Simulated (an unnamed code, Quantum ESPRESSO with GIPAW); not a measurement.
# CH5NO2: from the crystal structure to its NMR spectrum, part 2 of 2

The task is to compute the NMR parameters of CH5NO2 site by site.

Quantum ESPRESSO with GIPAW; PBEsol.

So far. Step 3 (GIPAW: job nmr): In this run the largest span is that of O(1) (site symmetry 1), with principal values -267.9, -94.5 and 177.0 ppm.

## 4. Field gradients

Level of this step: DFT, PBEsol, plane-wave PAW, default files, scalar-relativistic, field gradients (unnamed code).

2H, 17O and 14N have a quadrupole moment, which couples to the field gradient and broadens the lines. The gradient is a property of the ground-state density and needs no response; it is taken from a second code that counts the whole PAW charge. C_Q = eQV_zz/h, with Q = 0.00285783 barn for 2H, -0.02558 barn for 17O, 0.02044 barn for 14N.

This step: DFT, PBEsol, plane-wave PAW, default files (PAW set soft_2), scalar-relativistic, field gradients (unnamed code), on the same atoms.

input.yaml

```yaml
crystal:
  lattice:
    - [3.906135, 0.0, 0.0]
    - [0.0, 4.723571, 0.0]
    - [-0.462858, 0.0, 9.170831]
  atoms:
    - { symbol: O, position: [0.3634196002, 0.584711199, 0.5631572469] }
    - { symbol: O, position: [0.3634196002, 0.415288801, 0.0631572469] }
    - { symbol: O, position: [0.6404134317, 0.8620953011, 0.7296198457] }
    - { symbol: O, position: [0.6404134317, 0.1379046989, 0.2296198457] }
    - { symbol: "N", position: [0.9984813035, 0.0856432479, 0.5000149624] }
    - { symbol: "N", position: [0.9984813035, 0.9143567521, 1.0000149624] }
    - { symbol: C, position: [0.5010180368, 0.6312487501, 0.6886979434] }
    - { symbol: C, position: [0.5010180368, 0.3687512499, 0.1886979434] }
    - { symbol: H, position: [0.4989114601, 0.544737374, 0.2700811569] }
    - { symbol: H, position: [0.1664453229, 0.0882536946, 0.9994645699] }
    - { symbol: H, position: [0.1376513255, 0.7279140352, 0.0274890195] }
    - { symbol: H, position: [0.8626532118, 0.8901483514, 0.8980939095] }
    - { symbol: H, position: [0.4989114601, 0.455262626, 0.7700811569] }
    - { symbol: H, position: [0.8283053075, 0.9638761863, 0.0818803457] }
    - { symbol: H, position: [0.1664453229, 0.9117463054, 0.4994645699] }
    - { symbol: H, position: [0.8626532118, 0.1098516486, 0.3980939095] }
    - { symbol: H, position: [0.1376513255, 0.2720859648, 0.5274890195] }
    - { symbol: H, position: [0.8283053075, 0.0361238137, 0.5818803457] }
kpoints:
  mp_grid: { grid: [5, 4, 2] }
scf:
  occupations: { method: fixed }
hamiltonian:
  xc: pbesol
  pseudopotentials: { kind: paw, frozen_core: stored }
output:
  forces: false
  stress: false
  efg:
    quadrupole_moments_barn: { O: -0.02558, "N": 0.02044, H: 0.00285783 }
```

Command:

```console
$ dft run input.yaml --threads 4 --pin off --max-ram 16384MiB --backend cpu --events-out ev --progress --plain --runs-dir out
```

The log of the run:

```text
[... set-up, SCF cycles and energies left out ...]
--- PAW observables at the nuclei: V_zz in 10²¹ V/m², potentials from the cell's mean, atoms counted from 1 ---
  atom   1  O  V_zz =   -11.652384   η = 0.5222   by run symmetry: allowed   C_q = +7.2073 MHz
  atom   2  O  V_zz =   -11.652384   η = 0.5222   by run symmetry: allowed   C_q = +7.2073 MHz
  atom   3  O  V_zz =   -11.582052   η = 0.5426   by run symmetry: allowed   C_q = +7.1637 MHz
  atom   4  O  V_zz =   -11.582052   η = 0.5426   by run symmetry: allowed   C_q = +7.1637 MHz
  atom   5  N  V_zz =    +0.195983   η = 0.8266   by run symmetry: allowed   C_q = +0.0969 MHz
  atom   6  N  V_zz =    +0.195983   η = 0.8266   by run symmetry: allowed   C_q = +0.0969 MHz
  atom   7  C  V_zz =    +3.681132   η = 0.5133   by run symmetry: allowed
  atom   8  C  V_zz =    +3.681132   η = 0.5133   by run symmetry: allowed
  atom   9  H  V_zz =    +2.390925   η = 0.0400   by run symmetry: allowed   C_q = +0.1652 MHz
  atom  10  H  V_zz =    +2.466408   η = 0.0158   by run symmetry: allowed   C_q = +0.1704 MHz
  atom  11  H  V_zz =    +2.204489   η = 0.0133   by run symmetry: allowed   C_q = +0.1523 MHz
  atom  12  H  V_zz =    +2.209622   η = 0.0121   by run symmetry: allowed   C_q = +0.1527 MHz
  atom  13  H  V_zz =    +2.390925   η = 0.0400   by run symmetry: allowed   C_q = +0.1652 MHz
  atom  14  H  V_zz =    +2.364071   η = 0.0126   by run symmetry: allowed   C_q = +0.1634 MHz
  atom  15  H  V_zz =    +2.466408   η = 0.0158   by run symmetry: allowed   C_q = +0.1704 MHz
  atom  16  H  V_zz =    +2.209622   η = 0.0121   by run symmetry: allowed   C_q = +0.1527 MHz
  atom  17  H  V_zz =    +2.204489   η = 0.0133   by run symmetry: allowed   C_q = +0.1523 MHz
  atom  18  H  V_zz =    +2.364071   η = 0.0126   by run symmetry: allowed   C_q = +0.1634 MHz
[the lines on potentials at the nuclei are left out]
```

Elapsed: 3 s, on 4 threads of Arm Neoverse V1, shared host; peak memory 0.45 GiB; 9.8 s of CPU time.

Among nuclei of half-integer spin the second-order effect is largest for 17O on O(1) (spin 5/2, C_Q 7.21 MHz): at 9.4 T it moves the centre of gravity of the MAS line by -115 ppm from δ_iso, and by a quarter of that at twice the field, by δ_Q = −(3/40)(C_Q/ν0)²(1 + η²/3)[I(I+1) − 3/4]/[I²(2I−1)²] × 10⁶ ppm with ν0 = 54.3 MHz.

## 5. From shieldings to shifts

Spectra are read against a reference compound, and shifts rise as shieldings fall. A slope other than one corrects for the functional's tendency to overstate or understate differences of shielding. For ¹H and ⁷Li, with little paramagnetic shielding, slope and scatter come mostly from geometry, vibration and the shape term.

To turn shieldings into shifts, lines fitted to measured solids are used. 13C: δ = (162.2 − σ), zero at TMS, fitted to 6 measured values, from C, KHCO3, Li2CO3, MgCO3, Na2CO3 and SiC, with a scatter of 0.77 ppm r.m.s., on σ without the shape term; 1H: δ = (29.71 − σ) / 1.204, zero at TMS, fitted to 11 measured values, from Ca(BH4)2, Ca(OH)2, CsH2PO4, LiBH4, LiH, MgH2, NaH, NaOH and NH4H2PO4, with a scatter of 0.61 ppm r.m.s., with σ taken with the shape term of a sphere (5.4 ppm here). Kinds of site that fitted badly were split off after the misses were seen, so the scatter is that of the points kept.

Covalently bonded atoms count as neighbours within 1.18 times the sum of their radii. Otherwise a cation's neighbours lie within 1.2 times its shortest bond (1.3 for large cations, each anion's radius taken off where they differ), and an anion's are the cations that count it.

```tsv
site	atom no.	atoms in cell	surroundings	bonds (Å)	δ_iso (ppm)	C_Q (MHz)	η_Q
O(1)	1	2	bound to C	1.266	-	7.21	0.52
O(2)	3	2	bound to C	1.267	-	7.16	0.54
N	5	2	bound to H4	1.05 to 1.06	-	0.10	0.83
C	7	2	CO2H	1.12 to 1.27	170.4	-	-
H(1)	9	2	bound to C	1.118	6.94	0.165	0.04
H(2)	10	2	bound to N, H bond to O at 1.81 Å	1.051	5.93	0.170	0.02
H(3)	11	2	bound to N, H bond to O at 1.74 Å	1.059	7.34	0.152	0.01
H(4)	12	2	bound to N, H bond to O at 1.74 Å	1.058	7.35	0.153	0.01
H(5)	14	2	bound to N, H bond to O at 1.78 Å	1.055	6.39	0.163	0.01
```

The 2 O sites spread over 1.6 ppm in shielding, from O(1) (least shielded) to O(2). The 5 H sites spread over 1.71 ppm in shielding, from H(4) (least shielded) to H(2).

Simulated spectrum: 13C static powder, 9.4 T (100.7 MHz), lines broadened by 3.0 ppm; rigid lattice, with dipolar and J couplings left out.

| δ (ppm) | intensity |
| --- | --- |
| 264.6 | 0.00 |
| 258.7 | 0.00 |
| 252.9 | 0.00 |
| 247.0 | 0.11 |
| 241.6 | 0.34 |
| 235.8 | 0.36 |
| 229.9 | 0.37 |
| 224.5 | 0.38 |
| 218.6 | 0.40 |
| 212.8 | 0.41 |
| 207.4 | 0.43 |
| 201.5 | 0.46 |
| 195.7 | 0.49 |
| 189.8 | 0.53 |
| 184.4 | 0.58 |
| 178.6 | 0.66 |
| 172.7 | 0.89 |
| 170.4 | 1.00 |
| 167.3 | 0.80 |
| 161.4 | 0.64 |
| 155.6 | 0.56 |
| 150.2 | 0.52 |
| 144.3 | 0.48 |
| 138.5 | 0.45 |
| 132.6 | 0.43 |
| 127.2 | 0.41 |
| 121.4 | 0.39 |
| 115.5 | 0.38 |
| 110.1 | 0.37 |
| 104.2 | 0.35 |
| 98.4 | 0.33 |
| 93.0 | 0.07 |
| 87.1 | 0.00 |
| 81.3 | 0.00 |
| 75.9 | 0.00 |

Most prominent maxima (ppm: height): 170.4: 1.00.

Simulated spectrum: 1H MAS at 30 kHz, 18.8 T (800.5 MHz), lines broadened by 0.5 ppm; rigid lattice, with dipolar and J couplings left out. Lines over 1.5 % of the strongest (ppm: area): 7.34: 1.00, 6.94: 0.51, 6.39: 0.50, 5.93: 0.50.

At this broadening the 5 sites give 2 resolved isotropic lines.

## 6. Other settings and structures

Each row names what was changed: another functional shows how far the paramagnetic term hangs on the exchange-correlation form.

Changes of σ_iso (ppm) against the run above (PBEsol, cutoffs 55 and 340 Ry, mesh 4×3×2).

```tsv
run	f-sum miss	O(1)	O(2)	N	C	H(1)	H(2)	H(3)
LDA	0.0060	-13.7	-13.8	-2.1	-6.2	-0.32	-0.26	-0.24
```

## 7. Summary of results

```
13C shift                        : 170.4 ppm
1H shift                         : 7.35, 7.34, 6.94, 6.39, 5.93 ppm
2H size of C_Q                   : 0.153, 0.152, 0.165, 0.163, 0.170 MHz
17O shielding without shape term : -61.8, -60.3 ppm
17O size of C_Q                  : 7.21, 7.16 MHz
15N shielding without shape term : 202.3 ppm
14N size of C_Q                  : 0.10 MHz
```

What this shows: 13C has one site (CO2H), with isotropic shift 170.4 ppm. 1H has 5 sites, in the ratio 1:1:1:1:1: H(4) (bound to N, H bond to O at 1.74 Å) at a shift of 7.35, H(3) (bound to N, H bond to O at 1.74 Å) at a shift of 7.34, H(1) (bound to C) at a shift of 6.94, H(5) (bound to N, H bond to O at 1.78 Å) at a shift of 6.39 and H(2) (bound to N, H bond to O at 1.81 Å) at a shift of 5.93 ppm. The closest two lie 0.019 ppm apart, less than the scatter of the reference line; errors within one crystal cancel in part, but their order is not certain. A finer mesh and a higher cutoff were not carried through on these files. The largest change with the functional is 13.8 ppm in absolute shielding; part of that drops out once each functional has its own reference line. Hydrogen's values are less sure: spans of ¹H carry errors of some ppm on PAW files, the bulk susceptibility matters on its narrow scale, and it is treated as a fixed classical nucleus at 0 K. In PBE checks against another PAW code, field gradients made this way came out (cores as stored) 4 to 9 % larger on O (three silicas and corundum) and 6 % smaller on Al (corundum alone). Groups such as NH4 often reorient fast at room temperature, which averages anisotropies and couplings that this rigid-lattice calculation keeps whole. This build of gipaw.x prints that it is not audited and that its numbers are no references by themselves. It also reports spline_ps as false although the input sets it; why was not traced. The field gradients use PAW files made for PBE.

[Banner, clock, file and message-heading lines were taken out of the pw.x and gipaw.x logs.]

[Logs are printed without paths, hosts, clocks, repeated set-up lines and the standing remarks that a program may print on its own settings, such as how far it seeks lower states.]

[Hosts, paths, dates, database ids (printed as entryN), source tags and the programs' standing remarks are cut or masked in the printed files.]

[Where no reference line passes its bar on scatter, no shift is given, so a measured shift of this compound may stand uncompared.]

[This study's Quantum ESPRESSO runs used a patched development version (8.0dev).]
